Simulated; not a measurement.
## AlP (F-43m): thermal expansion under pressure

Wanted: expansion, heat capacity and stiffness of AlP along isobars.

Main program and level: unnamed code; DFT RPBE, scalar-relativistic, plane waves, PAW.

This is a report of a sequence of runs, with most program output left out.

The database entry behind the starting cell differs from later determinations by our own check (0.1 to 0.3 % short, probably kX units), so it need not match the best structure at ambient conditions.

**1. Starting point**

The structure is cubic, space group F-43m (No. 216). The conventional cell has a = 5.451 Å, b = 5.451 Å, c = 5.451 Å, α = 90.00°, β = 90.00°, γ = 90.00°. Nearest to Al lie 4 P at 2.36 Å. Nearest to P lie 4 Al at 2.36 Å. Farther neighbours are not listed.

**2. Probe on a coarse mesh**

A cheap single point shows whether the cell is a metal or an insulator and how far it is from rest; that sets the k-mesh and the occupations of what follows.

File input.yaml:

```yaml
crystal:
  lattice:
    - [0.0, 2.7255, 2.7255]
    - [2.7255, 0.0, 2.7255]
    - [2.7255, 2.7255, 0.0]
  atoms:
    - { symbol: Al, position: [0.0, 0.0, 0.0] }
    - { symbol: P, position: [0.25, 0.25, 0.25] }
kpoints:
  mp_grid: { grid: [6, 6, 6] }
hamiltonian:
  xc: rpbe
scf:
  occupations: { method: gaussian, width: 0.1 }
output:
  forces: true
  stress: true
  eigenvalues: true
```

Command:

```
dft run input.yaml --threads 4 --pin off --max-ram 8192MiB --backend cpu --events-out ev --progress --plain --runs-dir out
```

Elapsed: 0.32 s, on 4 threads of Arm Neoverse V2, shared host; peak memory 0.27 GiB; 0.84 s of CPU time.

Numbers from this step:

- pressure: 4.474 GPa
- gap on the k-mesh: 1.650 eV
- volume per atom: 20.25 Å³

The start is under 4.5 GPa at this level and looks like an insulator or semiconductor on this mesh.

**3. Relaxation**

Phonons are second derivatives about a minimum, so cell and atoms are relaxed first, inside the symmetry of the start.

input.yaml, the sections that differ from step 2:

```yaml
kpoints:
  mp_grid: { grid: [8, 8, 8] }
scf:
  occupations: { method: gaussian, width: 0.02 }
relax:
  adjacent_minimum: "off"
  f_tol: 0.005
  max_steps: 80
  cell: { stress_tol: 0.05 }
# crystal, hamiltonian, output: as in step 2
```

Run time: 1.9 s. Hardware: 4 threads; peak memory 0.31 GiB.

The steps of the relaxation:

```
step  energy less that of the first step (eV)  largest force component (eV/Å)  pressure (GPa)  volume (Å³)
   1                                   0.0000                          0.0000            4.44        40.49
   2                                  -0.0255                          0.0000            1.10        42.01
   3                                  -0.0273                          0.0000            0.08        42.54
   4                                  -0.0273                          0.0000            0.00        42.58
  5*                                  -0.0278                          0.0000            0.02        42.58
```

Relaxation steps marked * repeat the geometry before them on a plane-wave basis chosen anew for their cell, so energy and pressure can jump there.

Forces are held to the 24 operations that the run works with; a distortion that breaks them can't arise in this run.

```
conventional cell, symmetrised  before  after  change
                         a (Å)   5.451  5.543  +1.7 %
                         b (Å)   5.451  5.543  +1.7 %
                         c (Å)   5.451  5.543  +1.7 %
              volume (Å³/atom)   20.25  21.29  +5.2 %
```

The relaxed structure:

```cif
data_structure
_symmetry_space_group_name_H-M 'P 1'
_symmetry_Int_Tables_number 1
_cell_length_a 3.9196
_cell_length_b 3.9196
_cell_length_c 3.9196
_cell_angle_alpha 60.000
_cell_angle_beta 60.000
_cell_angle_gamma 60.000
_cell_volume 42.58
loop_
_atom_site_label
_atom_site_type_symbol
_atom_site_fract_x
_atom_site_fract_y
_atom_site_fract_z
_atom_site_occupancy
Al1 Al 0.00000 0.00000 0.00000 1
P2 P 0.25000 0.25000 0.25000 1
```

Numbers from this step:

```
pressure          : 0.02319 GPa
gap on the k-mesh : 1.755 eV
volume per atom   : 21.29 Å³
```

The relaxation ends with a pressure of 0.02 GPa.

**4. Relaxing to small residual forces and stress**

The relaxation is repeated with tighter thresholds on force and stress, since phonons are sensitive to what is left; a change of mesh or smearing in the input moves the cell too.

input.yaml, the sections that differ from step 3:

```yaml
crystal:
  lattice:
    - [0.0, 2.7715452592, 2.7715452592]
    - [2.7715452592, 0.0, 2.7715452592]
    - [2.7715452592, 2.7715452592, 0.0]
  atoms:
    - { symbol: Al, position: [0.0, 0.0, 0.0] }
    - { symbol: P, position: [0.25, 0.25, 0.25] }
scf:
  occupations: { method: fixed }
relax:
  adjacent_minimum: "off"
  f_tol: 0.001
  max_steps: 60
  cell: { stress_tol: 0.01 }
# kpoints, hamiltonian, output: as in step 3
```

It took 1.2 s on 4 threads; peak memory 0.3 GiB.

Little changed from the start: no atom moved by 0.005 Å and no cell edge by 0.1 %.

This step gave:

- pressure: 0.005367 GPa

The residual pressure is 0.0054 GPa, small enough for phonons.

**5. A faulty attempt**

This input was changed on purpose, to see how the program answers.

The cell differs from the one that the last finished run ended in (a 3.920 → 4.312 Å, b 3.920 → 4.312 Å, c 3.920 → 4.312 Å).

File input.yaml:

```yaml
crystal:
  lattice:
    - [0.0, 3.0489290778, 3.0489290778]
    - [3.0489290778, 0.0, 3.0489290778]
    - [3.0489290778, 3.0489290778, 0.0]
  atoms:
    - { symbol: Al, position: [0.0, 0.0, 0.0] }
    - { symbol: P, position: [0.25, 0.25, 0.25] }
kpoints:
  mp_grid: { grid: [8, 8, 8] }
hamiltonian:
  xc: rpbe
scf:
  occupations: { method: fixed }
  max_iter: 50
output:
  eigenvalues: true
phonons:
  method: dfpt
  qmesh: [2, 2, 2]
  thermal_expansion: {}
```

Wall time 58 s (4 threads); peak memory 0.55 GiB; 3.2 min of CPU time.

The run finished. A setting was moved off its sound value on purpose, so it serves as a test and not as the result.

The fault put into the input: a lattice 10 % too large as the start.

**6. Relaxation under pressure, pressure 2 GPa**

The study at pressure needs a start near its own equilibrium, so the cell is first relaxed to that pressure.

File input.yaml:

```yaml
crystal:
  lattice:
    - [0.0, 2.7717537071, 2.7717537071]
    - [2.7717537071, 0.0, 2.7717537071]
    - [2.7717537071, 2.7717537071, 0.0]
  atoms:
    - { symbol: Al, position: [0.0, 0.0, 0.0] }
    - { symbol: P, position: [0.25, 0.25, 0.25] }
kpoints:
  mp_grid: { grid: [8, 8, 8] }
hamiltonian:
  xc: rpbe
scf:
  occupations: { method: fixed }
output:
  forces: true
  stress: true
  eigenvalues: true
relax:
  adjacent_minimum: "off"
  f_tol: 0.001
  max_steps: 60
  cell: { stress_tol: 0.05, p_target: 2.0 }
```

Elapsed: 1.5 s, on 4 threads; peak memory 0.31 GiB; 5.1 s of CPU time.

The steps of the relaxation:

```
step  energy less that of the first step (eV)  largest force component (eV/Å)  pressure (GPa)  volume (Å³)
   1                                   0.0000                          0.0000            0.01        42.59
   2                                   0.0039                          0.0000            1.61        41.77
   3                                   0.0061                          0.0000            2.01        41.58
  4*                                   0.0062                          0.0000            2.01        41.58
```

Relaxation steps marked * repeat the geometry before them on a plane-wave basis chosen anew for their cell, so energy and pressure can jump there.

The run keeps the 24 symmetry operations that it works with, so distortions that break them were not tested.

```
conventional cell, symmetrised  before  after  change
                         a (Å)   5.544  5.499  -0.8 %
                         b (Å)   5.544  5.499  -0.8 %
                         c (Å)   5.544  5.499  -0.8 %
              volume (Å³/atom)   21.29  20.79  -2.4 %
```

Final coordinates:

```cif
data_structure
_symmetry_space_group_name_H-M 'P 1'
_symmetry_Int_Tables_number 1
_cell_length_a 3.8885
_cell_length_b 3.8885
_cell_length_c 3.8885
_cell_angle_alpha 60.000
_cell_angle_beta 60.000
_cell_angle_gamma 60.000
_cell_volume 41.58
loop_
_atom_site_label
_atom_site_type_symbol
_atom_site_fract_x
_atom_site_fract_y
_atom_site_fract_z
_atom_site_occupancy
Al1 Al 0.00000 0.00000 0.00000 1
P2 P 0.25000 0.25000 0.25000 1
```

This step gave:

```
pressure          : 2.006 GPa
gap on the k-mesh : 1.707 eV
volume per atom   : 20.79 Å³
```

The cell shrank by 2.4 % in volume.

**7. Phonons on strained cells, pressure 2 GPa**

The study relaxes the crystal at several strains, solves the phonons on some of them and minimises the free energy at each temperature (static energy, vibrations, the electrons in a metal, and PV under a set pressure); the q-mesh sets how far the force constants reach.

File input.yaml:

```yaml
crystal:
  lattice:
    - [0.0, 2.7495945155, 2.7495945155]
    - [2.7495945155, 0.0, 2.7495945155]
    - [2.7495945155, 2.7495945155, 0.0]
  atoms:
    - { symbol: Al, position: [0.0, 0.0, 0.0] }
    - { symbol: P, position: [0.25, 0.25, 0.25] }
kpoints:
  mp_grid: { grid: [8, 8, 8] }
hamiltonian:
  xc: rpbe
scf:
  occupations: { method: fixed }
output:
  eigenvalues: true
phonons:
  method: dfpt
  qmesh: [4, 4, 4]
  temperatures: { t_max: 800.0, t_step: 50 }
  thermal_expansion: { pressure: 2.0 }
```

Run time: 3.4 min. Hardware: 4 threads; peak memory 0.82 GiB; 13 min of CPU time.

This step gave:

```yaml
pressure: 2.005 GPa
volume_expansion_coefficient_at_298_k: 9.818 1e-6/K
c_p_at_298_k: 20.66 J/mol-atom/K
entropy_at_298_k: 21.08 J/mol-atom/K
isothermal_bulk_modulus_at_298_k: 84.28 GPa
grueneisen_parameter_at_298_k: 0.5051
volume_at_298_k: 20.91 Å³/atom
principal_linear_expansion_coefficients_at_298_k: 3.273, 3.273, 3.273 1e-6/K
```

Strained cells of the study; zero-point energy where phonons were solved; the pressures are stresses at a fixed cutoff and can carry an offset from the finite basis. Expansion cells, by row:

```
cell  |a| (Å)  |b| (Å)  |c| (Å)  V (Å³/atom)  E - E_lowest (meV/atom)  pressure, compression positive (GPa)  gap (eV)  zero-point energy (meV/atom)
   1    3.889    3.889    3.889        20.79                    3.111                                     2     1.707                             -
   2     3.92     3.92     3.92        21.29                        0                                 0.014     1.755                             -
   3    3.858    3.858    3.858         20.3                    12.54                                 4.189     1.658                             -
   4    3.889    3.889    3.889        20.79                    3.047                                 1.979     1.708                          55.9
   5    3.908    3.908    3.908        21.11                     0.42                                 0.714     1.738                         55.08
   6    3.898    3.898    3.898        20.94                    1.517                                 1.379     1.722                         55.52
   7    3.916    3.916    3.916        21.23                    0.045                                  0.23     1.749                         54.76
   8     3.85     3.85     3.85        20.18                     15.8                                 4.749     1.645                             -
   9    3.869    3.869    3.869        20.48                    8.147                                 3.323     1.677                             -
  10     3.93     3.93     3.93        21.46                    0.297                                 -0.59     1.769                             -
```

Quasi-harmonic; a, b, c are the run's own cell vectors. Expansion, by row:

```
T (K)  a (Å)  b (Å)  c (Å)  alpha (deg)  beta (deg)  gamma (deg)  cell volume (Å³/cell)  alpha_a (1e-6/K)  alpha_b (1e-6/K)  alpha_c (1e-6/K)  alpha_V (1e-6/K)  C_P (J/mol-atom/K)  C_V (J/mol-atom/K)  S (J/mol-atom/K)  B_T (GPa)  B_S (GPa)  Grueneisen  extrapolation  fit error (1e-6/K)
    0  3.895  3.895  3.895           60          60           60                  41.78                 0                 0                 0                 0                   0                   0                 0      85.87      85.87           -              0                   0
   50  3.895  3.895  3.895           60          60           60                  41.78              -0.5              -0.5              -0.5             -1.49               2.825               2.825             1.046      85.85      85.86      -0.569              0                   0
  100  3.895  3.895  3.895           60          60           60                  41.77             -0.36             -0.36             -0.36             -1.07               8.462               8.462             4.749      85.72      85.72      -0.136              0                   0
  150  3.895  3.895  3.895           60          60           60                  41.78              0.86              0.86              0.86              2.57               13.41               13.41             9.158      85.44      85.45       0.206              0                   0
  200  3.895  3.895  3.895           60          60           60                  41.78              1.96              1.96              1.96              5.88               16.91               16.91             13.53      85.09      85.12       0.372              0                   0
  250  3.896  3.896  3.896           60          60           60                   41.8              2.75              2.75              2.75              8.24                19.2               19.19             17.57      84.69      84.77       0.458              0                0.01
298.1  3.896  3.896  3.896           60          60           60                  41.82              3.27              3.27              3.27              9.82               20.66               20.63             21.08      84.28      84.41       0.505              0                0.01
  300  3.896  3.896  3.896           60          60           60                  41.82              3.29              3.29              3.29              9.87               20.71               20.68             21.21      84.27      84.39       0.506              0                0.01
  350  3.897  3.897  3.897           60          60           60                  41.84              3.67              3.67              3.67             11.02               21.72               21.68             24.48      83.83      84.01       0.537              0                0.01
  400  3.898  3.898  3.898           60          60           60                  41.86              3.96              3.96              3.96             11.87               22.44               22.38             27.43      83.39      83.61       0.558              0                0.01
  450  3.898  3.898  3.898           60          60           60                  41.89              4.17              4.17              4.17             12.52               22.95               22.88             30.11      82.95      83.22       0.573              0                0.01
  500  3.899  3.899  3.899           60          60           60                  41.92              4.35              4.35              4.35             13.04               23.34               23.25             32.55       82.5      82.82       0.584              0                0.01
  550    3.9    3.9    3.9           60          60           60                  41.94              4.49              4.49              4.49             13.46               23.63               23.53             34.79      82.06      82.42       0.593              0                0.01
  600  3.901  3.901  3.901           60          60           60                  41.97               4.6               4.6               4.6             13.81               23.87               23.75             36.85      81.61      82.01         0.6              0                0.01
  650  3.902  3.902  3.902           60          60           60                     42              4.71              4.71              4.71             14.12               24.05               23.92             38.77      81.16      81.61       0.606              0                0.01
  700  3.903  3.903  3.903           60          60           60                  42.03               4.8               4.8               4.8             14.39               24.21               24.06             40.56      80.71      81.21       0.611              0                0.01
  750  3.904  3.904  3.904           60          60           60                  42.06              4.88              4.88              4.88             14.64               24.33               24.17             42.23      80.26      80.81       0.616              0                0.01
  800  3.905  3.905  3.905           60          60           60                  42.09              4.96              4.96              4.96             14.87               24.44               24.26             43.81      79.82      80.41        0.62              0                0.01
```

Table of expansion coefficient by temperature; values in 1e-6/K:

```
temperature (K)  volume  principal 1
              0       0            0
             50   -1.49         -0.5
            100   -1.07        -0.36
            150    2.57         0.86
            200    5.88         1.96
            250    8.24         2.75
            298    9.82         3.27
            300    9.87         3.29
            350    11.0         3.67
            400    11.9         3.96
            450    12.5         4.17
            500    13.0         4.35
            550    13.5         4.49
            600    13.8          4.6
            650    14.1         4.71
            700    14.4          4.8
            750    14.6         4.88
            800    14.9         4.96
```

At 298 K the volume expansion is 9.82 × 10⁻⁶/K and B_T is 84.3 GPa. The program raised the cutoff to 487.2 eV by itself: with no cutoff typed, the study takes about 1.16 times the default for its relaxations and scales it with the volume for the phonons.

**8. Relaxation under pressure, pressure 10 GPa**

File input.yaml:

```yaml
crystal:
  lattice:
    - [0.0, 2.7717537071, 2.7717537071]
    - [2.7717537071, 0.0, 2.7717537071]
    - [2.7717537071, 2.7717537071, 0.0]
  atoms:
    - { symbol: Al, position: [0.0, 0.0, 0.0] }
    - { symbol: P, position: [0.25, 0.25, 0.25] }
kpoints:
  mp_grid: { grid: [8, 8, 8] }
hamiltonian:
  xc: rpbe
scf:
  occupations: { method: fixed }
output:
  forces: true
  stress: true
  eigenvalues: true
relax:
  adjacent_minimum: "off"
  f_tol: 0.001
  max_steps: 60
  cell: { stress_tol: 0.05, p_target: 10.0 }
```

It took 1.9 s on 4 threads; peak memory 0.31 GiB; 6.2 s of CPU time.

Relaxation path:

```
step  energy less that of the first step (eV)  largest force component (eV/Å)  pressure (GPa)  volume (Å³)
   1                                   0.0000                          0.0000            0.01        42.59
   2                                   0.1098                          0.0000            9.61        38.58
   3                                   0.1189                          0.0000           10.06        38.43
   4                                   0.1177                          0.0000           10.00        38.45
  5*                                   0.1181                          0.0000            9.98        38.45
```

Relaxation steps marked * repeat the geometry before them on a plane-wave basis chosen anew for their cell, so energy and pressure can jump there.

Forces are held to the 24 operations that the run works with; a distortion that breaks them can't arise in this run.

```
conventional cell, symmetrised  before  after  change
                         a (Å)   5.544  5.358  -3.3 %
                         b (Å)   5.544  5.358  -3.3 %
                         c (Å)   5.544  5.358  -3.3 %
              volume (Å³/atom)   21.29  19.23  -9.7 %
```

The relaxed structure:

```
Al P
1.0
     0.00000    2.67894    2.67894
     2.67894    0.00000    2.67894
     2.67894    2.67894    0.00000
Al P
1 1
Direct
  0.00000 0.00000 0.00000
  0.25000 0.25000 0.25000
```

This step gave:

* pressure: 9.979 GPa
* gap on the k-mesh: 1.537 eV
* volume per atom: 19.23 Å³

(Continued in part 2 of 2.)

[Logs are printed without paths, hosts, clocks, repeated set-up lines and the standing remarks that a program may print on its own settings, such as how far it seeks lower states.]

[Hosts, paths, dates, database ids (printed as entryN), source tags and the programs' standing remarks are cut or masked in the printed files.]

[A step with changed settings may run another functional than the one named; its input shows which.]

[Pressures of single members of a volume series are the stress at the run's cutoff; with an incomplete basis they can lie off −dE/dV of the same runs, and they are not shown converged.]
